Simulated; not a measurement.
# AlPO4 (P3_121): the host for defect calculations

Aim: the runs on the perfect crystal AlPO4 (P3_121) that a defect calculation needs first.

Main program and level: unnamed code; plane-wave PAW DFT, LDA; relaxation of the host's cell and atoms, in the first sound run; inputs show where later runs differ.

## 1. The starting structure

It takes space group P3_121 (No. 152, trigonal). Conventional cell: a = 4.942 Å, b = 4.942 Å, c = 10.956 Å, α = 90.00°, β = 90.00°, γ = 120.00°. Nearest to Al lie 4 O at 1.73 to 1.74 Å. Nearest to P lie 4 O at 1.52 to 1.53 Å. Nearest to O lie 1 P at 1.52 Å and 1 Al at 1.74 Å. Nearest to O lie 1 P at 1.53 Å and 1 Al at 1.73 Å. Farther neighbours and most contacts between anions are not listed.

## 2. Host cell relaxation

Lattice and positions are set free, within the symmetry that the program keeps.

Input file cell/input.yaml:

```yaml
crystal:
  lattice:
    - [4.9422369, 0.0, 0.0]
    - [-2.4711185, 4.2801027, 0.0]
    - [0.0, 0.0, 10.9555126]
  atoms:
    - { symbol: Al, position: [0.46561368, 0.0, 0.33333333] }
    - { symbol: Al, position: [0.0, 0.46561368, 0.66666667] }
    - { symbol: Al, position: [0.53438632, 0.53438632, 0.0] }
    - { symbol: P, position: [0.46570749, 0.0, 0.83333333] }
    - { symbol: P, position: [0.0, 0.46570749, 0.16666667] }
    - { symbol: P, position: [0.53429251, 0.53429251, 0.5] }
    - { symbol: O, position: [0.2590466, 0.41505369, 0.11682014] }
    - { symbol: O, position: [0.58494631, 0.84399291, 0.45015347] }
    - { symbol: O, position: [0.15600709, 0.7409534, 0.78348681] }
    - { symbol: O, position: [0.84399291, 0.58494631, 0.54984653] }
    - { symbol: O, position: [0.7409534, 0.15600709, 0.21651319] }
    - { symbol: O, position: [0.41505369, 0.2590466, 0.88317986] }
    - { symbol: O, position: [0.41631759, 0.29364769, 0.397295] }
    - { symbol: O, position: [0.70635231, 0.1226699, 0.73062833] }
    - { symbol: O, position: [0.8773301, 0.58368241, 0.06396167] }
    - { symbol: O, position: [0.1226699, 0.70635231, 0.26937167] }
    - { symbol: O, position: [0.58368241, 0.8773301, 0.93603833] }
    - { symbol: O, position: [0.29364769, 0.41631759, 0.602705] }
basis:
  ecutwfc: 420
  xc_grid: 2
hamiltonian:
  xc: lda
kpoints:
  mp_grid: { grid: [7, 7, 3] }
scf:
  occupations: { method: fixed }
  max_iter: 100
relax:
  f_tol: 0.005
  max_steps: 60
  cell: {}
output:
  forces: true
  stress: true
checkpoint:
  write: "../cell.run"
  compress: false
  write_wavefunctions: false
  write_every: 100000
```

Command:

```console
dft run input.yaml --threads 4 --pin off --max-ram 7536MiB --backend cpu --events-out ev --progress --plain --runs-dir out
```

Numbers of over 12 decimals in the logs are rounded to 6 here.

The program printed:

```text
[... repeated set-up lines and file paths are left out, and long positions are rounded to six places ...]
Engine: dft, aarch64-unknown-linux-gnu
Pseudopotentials: kind: paw
Pseudopotential: Al, paw, valence charge 3, recommended cutoff 420 eV (normal), Al.paw
Pseudopotential: P, paw, valence charge 5, recommended cutoff 420 eV (normal), P.paw
Pseudopotential: O, paw, valence charge 6, recommended cutoff 420 eV (normal), O.paw
Functional definition: SPW92
  exchange = slater_x
  correlation = pw_c
Crystal: 18 atoms, lattice volume = 231.745 Å³
Basis set: ecut = 420 eV, 4543 PW (Γ), exchange–correlation on 72×72×150 points (8 copies of the dense FFT grid, shifted against one another)
Bands: 66, of which v1, the nominal top of the filled ones, is band 48 counted from 1 (47 counted from 0)
Symmetry: 6 space group operations
Space group: P3121 (ITA 152), of the structure as read, at distance tolerance 6.1e-5 Å
k-points: 20 of 147 (time reversal used)
Non-local potential: Al, projectors of the file, l = 0: 2, l = 1: 2, l = 2: 1
Non-local potential: P, projectors of the file, l = 0: 2, l = 1: 2, l = 2: 2
Non-local potential: O, projectors of the file, l = 0: 2, l = 1: 2, l = 2: 1
PAW form: soft (Blöchl's): semilocal exchange-correlation on the pseudo side does not see the compensation charge
PAW frozen core: Al, regenerated for the run's functional, and the local potential with it (the file was generated under x = pbe(κ = 0.804, μ = 0.219515), c = pbe(β = 0.066725))
PAW frozen core: P, regenerated for the run's functional, and the local potential with it (the file was generated under x = pbe(κ = 0.804, μ = 0.219515), c = pbe(β = 0.066725))
PAW frozen core: O, regenerated for the run's functional, and the local potential with it (the file was generated under x = pbe(κ = 0.804, μ = 0.219515), c = pbe(β = 0.066725))
PAW one-centre angular grid: Al, 110 points (default); XC on 64 Gauss nodes
PAW one-centre angular grid: P, 110 points (default); XC on 64 Gauss nodes
PAW one-centre angular grid: O, 110 points (default); XC on 64 Gauss nodes
Initial density: superposition of atomic densities (neutral atoms: chi_scale 0, normalization atom), corrected by the library's trained network
Initial wavefunctions: pseudopotential atomic-orbital guess
Functional: x = slater, c = lda
SCF iter   1: F=—  HF=-10397.967432 eV  |F-HF|=—  |Δ(HF+E_count)|=         —  Δρ=1.32e-2  dr2=3.66e-1  ethr=1.77e-3  ⟨swp⟩=5.7  Hψ=5461  notcnv=0  defer=315
preconditioner: auto → Resta (q_TF=auto, 2.356 Å⁻¹)  ε∞=3.1  [insulator: Δε(μ)=5.514 eV  Ē_g=16.620 eV  n_scr=50 (ndim 8)  ℏωp=23.9 eV  f_vac=0.125  ε∞_Penn≈3.1]
SCF iter   2: F=—  HF=-10397.861592 eV  |F-HF|=—  |Δ(HF+E_count)|=   1.06e-1  Δρ=3.54e-3  dr2=1.51e-2  ethr=3.81e-4  ⟨swp⟩=3.0  Hψ=2234  notcnv=0  defer=319
SCF iter   3: F=—  HF=-10397.857922 eV  |F-HF|=—  |Δ(HF+E_count)|=   3.67e-3  Δρ=1.65e-3  dr2=4.71e-3  ethr=1.58e-5  ⟨swp⟩=3.9  Hψ=1900  notcnv=0  defer=139
automatic band count: iteration 3 solves 57 bands in place of 66: the levels show a gap, and the empty bands left out lie too high to hold charge; the band table lists the bands solved (type scf.n_extra_bands for more)
SCF iter   4: F=—  HF=-10397.856654 eV  |F-HF|=—  |Δ(HF+E_count)|=   1.27e-3  Δρ=2.00e-4  dr2=9.16e-5  ethr=4.91e-6  ⟨swp⟩=4.0  Hψ=1993  notcnv=0  defer=139
SCF iter   5: F=—  HF=-10397.856434 eV  |F-HF|=—  |Δ(HF+E_count)|=   2.20e-4  Δρ=6.93e-5  dr2=1.09e-5  ethr=9.54e-8  ⟨swp⟩=3.0  Hψ=2395  notcnv=0  defer=137
SCF iter   6: F=—  HF=-10397.856439 eV  |F-HF|=—  |Δ(HF+E_count)|=   5.28e-6  Δρ=6.43e-5  dr2=7.04e-6  ethr=1.14e-8  ⟨swp⟩=2.1  Hψ=2044  notcnv=0  defer=137
SCF iter   7: F=—  HF=-10397.856438 eV  |F-HF|=—  |Δ(HF+E_count)|=   1.64e-6  Δρ=7.84e-6  dr2=1.00e-7  ethr=7.34e-9  ⟨swp⟩=2.0  Hψ=1778  notcnv=0  defer=137
SCF iter   8: F=-10397.856438 eV  HF=-10397.856438 eV  |F-HF|=9.82e-10  |Δ(HF+E_count)|=   6.02e-8  Δρ=1.44e-6  dr2=3.62e-9  ethr=1.04e-10  ⟨swp⟩=4.1  Hψ=3866  notcnv=0
SCF 1 converged in 8 iterations: F = -10397.856438 eV  dr2 = 3.62e-9
  greatest PAW one-centre occupation: 0.859 electrons in one spin orbital (limit 2), on the O atom at site 9 (counted from 0), in its partial waves of l = 0
relax step   1: F+E_penalty+E_count = -10397.85643776 eV  Δ(F+E_penalty+E_count) = +0.000e0 eV  max|allowed force component| = 1.897e-1 eV/Å  Δτ_max = 0.0000 Å  P = -1.023 GPa  Ω = 231.745 Å³  (8 SCF iters, dr2 threshold 1.00e-7 eV, accepted)
[... the SCF cycles and remarks between the steps are left out from here to the last step ...]
relax step   2: F+E_penalty+E_count = -10397.87442843 eV  Δ(F+E_penalty+E_count) = -1.799e-2 eV  max|allowed force component| = 1.144e-1 eV/Å  Δτ_max = 0.0051 Å  P = -0.511 GPa  Ω = 230.461 Å³  energy of the carried Pulay correction = +6.725e-3 eV  (5 SCF iters, dr2 threshold 1.80e-6 eV, accepted)
relax step   3: F+E_penalty+E_count = -10397.89192110 eV  Δ(F+E_penalty+E_count) = -1.749e-2 eV  max|allowed force component| = 4.011e-2 eV/Å  Δτ_max = 0.0101 Å  P = +0.165 GPa  Ω = 228.453 Å³  energy of the carried Pulay correction = +1.732e-2 eV  (5 SCF iters, dr2 threshold 8.17e-7 eV, accepted)
relax step   4: F+E_penalty+E_count = -10397.90352351 eV  Δ(F+E_penalty+E_count) = -1.160e-2 eV  max|allowed force component| = 6.578e-2 eV/Å  Δτ_max = 0.0181 Å  P = +0.288 GPa  Ω = 226.902 Å³  energy of the carried Pulay correction = +2.557e-2 eV  (7 SCF iters, dr2 threshold 1.10e-7 eV, accepted)
relax step   5: F+E_penalty+E_count = -10397.91288671 eV  Δ(F+E_penalty+E_count) = -9.363e-3 eV  max|allowed force component| = 6.383e-3 eV/Å  Δτ_max = 0.0152 Å  P = -0.011 GPa  Ω = 225.675 Å³  energy of the carried Pulay correction = +3.213e-2 eV  (6 SCF iters, dr2 threshold 6.25e-7 eV, accepted)
relax step   6: F+E_penalty+E_count = -10397.91329880 eV  Δ(F+E_penalty+E_count) = -4.121e-4 eV  max|allowed force component| = 2.452e-3 eV/Å  Δτ_max = 0.0022 Å  P = +0.000 GPa  Ω = 225.611 Å³  energy of the carried Pulay correction = +3.247e-2 eV  (7 SCF iters, dr2 threshold 2.55e-9 eV, accepted)
relax step   7: F+E_penalty+E_count = -10397.88489001 eV  Δ(F+E_penalty+E_count) = +2.841e-2 eV  max|allowed force component| = 2.449e-3 eV/Å  Δτ_max = 0.0000 Å  P = -0.214 GPa  Ω = 225.611 Å³  stress off target by 2.17e-1 GPa  SCF on the basis re-selected at this cell (its energy is not comparable with the rows above)  (5 SCF iters)
relax step   8: F+E_penalty+E_count = -10397.89219116 eV  Δ(F+E_penalty+E_count) = -7.301e-3 eV  max|allowed force component| = 8.091e-3 eV/Å  Δτ_max = 0.0095 Å  P = +0.018 GPa  Ω = 224.400 Å³  energy of the carried Pulay correction = +6.425e-3 eV  (6 SCF iters, dr2 threshold 1.18e-7 eV, accepted)
relax step   9: F+E_penalty+E_count = -10397.89320536 eV  Δ(F+E_penalty+E_count) = -1.014e-3 eV  max|allowed force component| = 6.999e-3 eV/Å  Δτ_max = 0.0025 Å  P = -0.025 GPa  Ω = 224.211 Å³  energy of the carried Pulay correction = +7.418e-3 eV  (7 SCF iters, dr2 threshold 4.09e-9 eV, accepted)
relax step  10: F+E_penalty+E_count = -10397.89313522 eV  Δ(F+E_penalty+E_count) = +7.014e-5 eV  max|allowed force component| = 1.427e-4 eV/Å  Δτ_max = 0.0004 Å  P = +0.000 GPa  Ω = 224.225 Å³  energy of the carried Pulay correction = +7.342e-3 eV  (5 SCF iters, dr2 threshold 3.06e-9 eV, accepted)
iter 1 solved again at ethr=5.25e-8 eV; its pass at ethr=3.10e-3 eV (dr2=5.04e-5 eV) is discarded
SCF iter   1: F=—  HF=-10397.885344 eV  |F-HF|=—  |Δ(HF+E_count)|=         —  Δρ=7.13e-5  dr2=1.65e-6  ethr=5.25e-8  ⟨swp⟩=5.0  Hψ=9520  notcnv=0  defer=320
SCF iter   2: F=—  HF=-10397.885090 eV  |F-HF|=—  |Δ(HF+E_count)|=   2.55e-4  Δρ=3.30e-5  dr2=3.74e-7  ethr=1.72e-9  ⟨swp⟩=2.5  Hψ=1844  notcnv=0  defer=319
SCF iter   3: F=—  HF=-10397.885090 eV  |F-HF|=—  |Δ(HF+E_count)|=   6.09e-8  Δρ=1.00e-5  dr2=3.06e-8  ethr=3.90e-10  ⟨swp⟩=2.6  Hψ=1854  notcnv=0  defer=319
SCF iter   4: F=-10397.885090 eV  HF=-10397.885090 eV  |F-HF|=4.18e-11  |Δ(HF+E_count)|=   4.23e-9  Δρ=4.32e-7  dr2=1.75e-10  ethr=1.00e-12  ⟨swp⟩=6.0  Hψ=6128  notcnv=0
SCF 11 converged in 4 iterations: F = -10397.885090 eV  dr2 = 1.75e-10
relax step  11: F+E_penalty+E_count = -10397.88508969 eV  Δ(F+E_penalty+E_count) = +8.046e-3 eV  max|allowed force component| = 2.197e-4 eV/Å  Δτ_max = 0.0000 Å  P = -0.029 GPa  Ω = 224.225 Å³  stress off target by 3.15e-2 GPa  SCF on the basis re-selected at this cell (its energy is not comparable with the rows above)  (4 SCF iters)
basis re-selected at this cell: Δ(F+E_penalty+E_count) = +8.046e-3 eV, ΔP = -0.029 GPa vs the last step (what re-selecting the basis moved, of the pressure what is left beyond the Pulay correction that the steps carried, after the strain that the cell walked [...]
SCF converged after 4 iterations
Free energy (F): -10397.885090 eV
Harris-Foulkes:  -10397.885090 eV  (|F-HF|=4.18e-11)
Internal energy: -10397.885090 eV  (E = F + TS)
E sigma→0 (E₀):  -10397.885090 eV
Fermi energy:    2.232481 eV
--- Per-component energies (eV) ---
  E_band       = -448.067148
  E_kinetic    = 2444.286272
  E_local      = -6039.442932  (includes V_loc(G=0)·N_el)
  E_nonlocal   = 729.792745
  E_hartree    = 2155.478567
  E_xc         = -1179.663669
  E_vxc        = -1399.964639  (∫ρ·V_xc dr)
  E_paw        = -4728.957149  (= ΣΔE_a)
  E_vpaw       = -493.725958  (= ΣTr[D̂ρ^β])
  E_aug_tail   = 0.031055  (compensation charges beyond the density's cutoff)
  E_ewald      = -3781.092241
  E_core_change = 1.682262  (= ΣΔE_core)
  E_smearing   = -0.000000  (= −TS)
  E_closure    = 0.000000  (closes the sum)
  Σ components = -10397.885090   (vs F -10397.885090, Δ=0.00e0)
--- Forces (eV/Å), atoms counted from 1 ---
  atom   1  Al     0.00013872     0.00000000    -0.00000000
  atom   2  Al    -0.00006936     0.00012013     0.00000000
  atom   3  Al    -0.00006936    -0.00012013    -0.00000000
  atom   4  P     -0.00000019    -0.00000000    -0.00000000
  atom   5  P      0.00000010    -0.00000017     0.00000000
  atom   6  P      0.00000010     0.00000017     0.00000000
  atom   7  O     -0.00021967     0.00001819    -0.00013804
  atom   8  O      0.00009408    -0.00019933    -0.00013804
  atom   9  O      0.00012559     0.00018114    -0.00013804
  atom  10  O     -0.00021967    -0.00001819     0.00013804
  atom  11  O      0.00009408     0.00019933     0.00013804
  atom  12  O      0.00012559    -0.00018114     0.00013804
  atom  13  O      0.00000546     0.00005987     0.00020202
  atom  14  O     -0.00005458    -0.00002520     0.00020202
  atom  15  O      0.00004911    -0.00003466     0.00020202
  atom  16  O      0.00000546    -0.00005987    -0.00020202
  atom  17  O     -0.00005458     0.00002520    -0.00020202
  atom  18  O      0.00004911     0.00003466    -0.00020202
  max |Σ_I F_I| component: 1.82e-16 eV/Å
--- Stress (GPa, compression-positive) ---
       -0.031485      -0.000000       0.000000
        0.000000      -0.031485      -0.000000
        0.000000       0.000000      -0.023699
  P = ⅓ Tr σ = -0.0289 GPa (-0.289 kbar)
--- Relaxed structure (9 steps of the walk, 9 accepted, 2 SCFs on fresh bases) ---
  F+E_penalty+E_count = -10397.88508969 eV   max|allowed force component| = 2.197e-4 eV/Å   (the final SCF, on the basis selected at the relaxed cell)
  cell:  # Å, volume = 224.2255 Å³
    - [4.885507, 2.8536153219555004e-8, -1.7411795773252198e-17]
    - [-2.442753, 4.230973, 8.705897898662679e-18]
    - [-3.859692523778354e-17, 0, 10.847637]
  atoms:
    - { symbol: Al, position: [0.461457, -2.5268630876936777e-19, 0.333333] }
    - { symbol: Al, position: [6.077801203518962e-17, 0.461457, 0.666667] }
    - { symbol: Al, position: [0.538543, 0.538543, 1.8357546725064333e-19] }
    - { symbol: P, position: [0.460563, -3.235558385713831e-19, 0.833333] }
    - { symbol: P, position: [2.9072290816611865e-17, 0.460563, 0.166667] }
    - { symbol: P, position: [0.539437, 0.539437, 0.5] }
    - { symbol: O, position: [0.266321, 0.410956, 0.119709] }
    - { symbol: O, position: [0.589044, 0.855365, 0.453042] }
    - { symbol: O, position: [0.144635, 0.733679, 0.786375] }
    - { symbol: O, position: [0.855365, 0.589044, 0.546958] }
    - { symbol: O, position: [0.733679, 0.144635, 0.213625] }
    - { symbol: O, position: [0.410956, 0.266321, 0.880291] }
    - { symbol: O, position: [0.414992, 0.301053, 0.394274] }
    - { symbol: O, position: [0.698947, 0.113939, 0.727607] }
    - { symbol: O, position: [0.886061, 0.585008, 0.060941] }
    - { symbol: O, position: [0.113939, 0.698947, 0.272393] }
    - { symbol: O, position: [0.585008, 0.886061, 0.939059] }
    - { symbol: O, position: [0.301053, 0.414992, 0.605726] }
```

Run time: 1.7 min. Hardware: 4 threads of Arm Neoverse N1, shared host; peak memory 0.72 GiB.

The steps of the relaxation:

```tsv
step	energy less that of the first step (eV)	largest force component (eV/Å)	pressure (GPa)	volume (Å³)
1	0.0000	0.1897	-1.02	231.75
2	-0.0180	0.1144	-0.51	230.46
3	-0.0355	0.0401	0.17	228.45
4	-0.0471	0.0658	0.29	226.90
5	-0.0564	0.0064	-0.01	225.68
6	-0.0569	0.0025	0.00	225.61
7	-0.0285	0.0024	-0.21	225.61
8	-0.0358	0.0081	0.02	224.40
9	-0.0368	0.0070	-0.02	224.21
10	-0.0367	0.0001	0.00	224.23
11*	-0.0287	0.0002	-0.03	224.23
```

Relaxation steps marked * repeat the geometry before them on a plane-wave basis chosen anew for their cell, so energy and pressure can jump there. The log counts 2 steps on a newly chosen plane-wave basis, not all of them marked here; energy and pressure can jump at such steps.

Forces are held to the 6 operations that the run works with; a distortion that breaks them can't arise in this run.

```tsv
conventional cell, symmetrised	before	after	change
a (Å)	4.942	4.886	-1.1 %
b (Å)	4.942	4.886	-1.1 %
c (Å)	10.956	10.848	-1.0 %
volume (Å³/atom)	12.87	12.46	-3.2 %
```

The atoms that moved most (Å, as changes of fractional coordinates times the final cell):

```tsv
atom	dx	dy	dz	length
O8	-0.008	0.048	0.031	0.058
O10	0.046	0.017	-0.031	0.058
O7	0.046	-0.017	0.031	0.058
O12	-0.038	0.031	-0.031	0.058
O11	-0.008	-0.048	-0.031	0.058
O9	-0.038	-0.031	0.031	0.058
O15	0.039	0.006	-0.033	0.052
O17	-0.015	0.037	0.033	0.052
```

This step gave:

| Property | Result |
| --- | --- |
| pressure | -0.02889 GPa |

The relaxation ends with a largest force component of 2.2e-4 eV/Å and a pressure of -0.03 GPa.

## 3. Primitive cell on a dense mesh

A dense mesh gives the host's converged energy, against which the supercell's sampling is tested.

This step: plane-wave PAW DFT, LDA; single point of the host's primitive cell on a dense mesh.

Input file dense/input.yaml:

```yaml
crystal:
  lattice:
    - [4.8855066496, 2.85e-08, 0.0]
    - [-2.4427533495, 4.2309728546, 0.0]
    - [0.0, 0.0, 10.8476366145]
  atoms:
    - { symbol: Al, position: [0.4614572625, 0.0, 0.3333333333] }
    - { symbol: Al, position: [0.0, 0.4614572625, 0.6666666667] }
    - { symbol: Al, position: [0.5385427375, 0.5385427375, 0.0] }
    - { symbol: P, position: [0.4605629461, 0.0, 0.8333333333] }
    - { symbol: P, position: [0.0, 0.4605629461, 0.1666666667] }
    - { symbol: P, position: [0.5394370539, 0.5394370539, 0.5] }
    - { symbol: O, position: [0.2663205625, 0.4109556809, 0.1197085146] }
    - { symbol: O, position: [0.5890443191, 0.8553648816, 0.4530418479] }
    - { symbol: O, position: [0.1446351184, 0.7336794375, 0.7863751813] }
    - { symbol: O, position: [0.8553648816, 0.5890443191, 0.5469581521] }
    - { symbol: O, position: [0.7336794375, 0.1446351184, 0.2136248187] }
    - { symbol: O, position: [0.4109556809, 0.2663205625, 0.8802914854] }
    - { symbol: O, position: [0.4149921099, 0.3010531199, 0.3942738334] }
    - { symbol: O, position: [0.6989468801, 0.11393899, 0.7276071667] }
    - { symbol: O, position: [0.88606101, 0.5850078901, 0.0609405] }
    - { symbol: O, position: [0.11393899, 0.6989468801, 0.2723928333] }
    - { symbol: O, position: [0.5850078901, 0.88606101, 0.9390595] }
    - { symbol: O, position: [0.3010531199, 0.4149921099, 0.6057261666] }
basis:
  ecutwfc: 420
  xc_grid: 2
hamiltonian:
  xc: lda
kpoints:
  mp_grid: { grid: [7, 7, 3] }
scf:
  occupations: { method: fermi_dirac, width: 0.01 }
  max_iter: 80
```

The program printed:

```text
[...]
Crystal: 18 atoms, lattice volume = 224.225 Å³
Basis set: ecut = 420 eV, 4375 PW (Γ), exchange–correlation on 72×72×150 points (8 copies of the dense FFT grid, shifted against one another)
Bands: 66, of which v1, the nominal top of the filled ones, is band 48 counted from 1 (47 counted from 0)
Symmetry: 6 space group operations
[...]
k-points: 20 of 147 (time reversal used)
[...]
SCF iter   1: F=—  HF=-10397.995404 eV  |F-HF|=—  |Δ(HF+E_count)|=         —  Δρ=1.34e-2  dr2=3.64e-1  ethr=1.77e-3  ⟨swp⟩=8.2  Hψ=7155  notcnv=0  defer=136
[...]
SCF iter   7: F=-10397.885090 eV  HF=-10397.885090 eV  |F-HF|=2.82e-8  |Δ(HF+E_count)|=   9.32e-7  Δρ=9.60e-6  dr2=1.96e-7  ethr=2.34e-10  ⟨swp⟩=2.9  Hψ=3866  notcnv=0
SCF 1 converged in 7 iterations: F = -10397.885090 eV  dr2 = 1.96e-7
[...]
SCF converged after 7 iterations
Free energy (F): -10397.885090 eV
[...]
Internal energy: -10397.885090 eV  (E = F + TS)
E sigma→0 (E₀):  -10397.885090 eV
Fermi energy:    5.137887 eV
[...]
```

The job ended after 11 s (4 threads; peak memory 0.67 GiB; 42 s of CPU time).

Reading the cycles: dr2 is the Hartree energy of the density residual (eV), the measure of convergence; HF is the Harris–Foulkes estimate of the energy, which meets the free energy F at convergence.

[end of part 1 of 3]

[Logs are printed without paths, hosts, clocks, repeated set-up lines and the standing remarks that a program may print on its own settings, such as how far it seeks lower states.]

[Hosts, paths, dates, database ids (printed as entryN), source tags and the programs' standing remarks are cut or masked in the printed files.]

[Runs of the host that timed out are not shown.]

[For some hosts the program warned that the k-mesh of the response run may be too coarse for force constants and the static dielectric constant; such warnings are not always shown.]
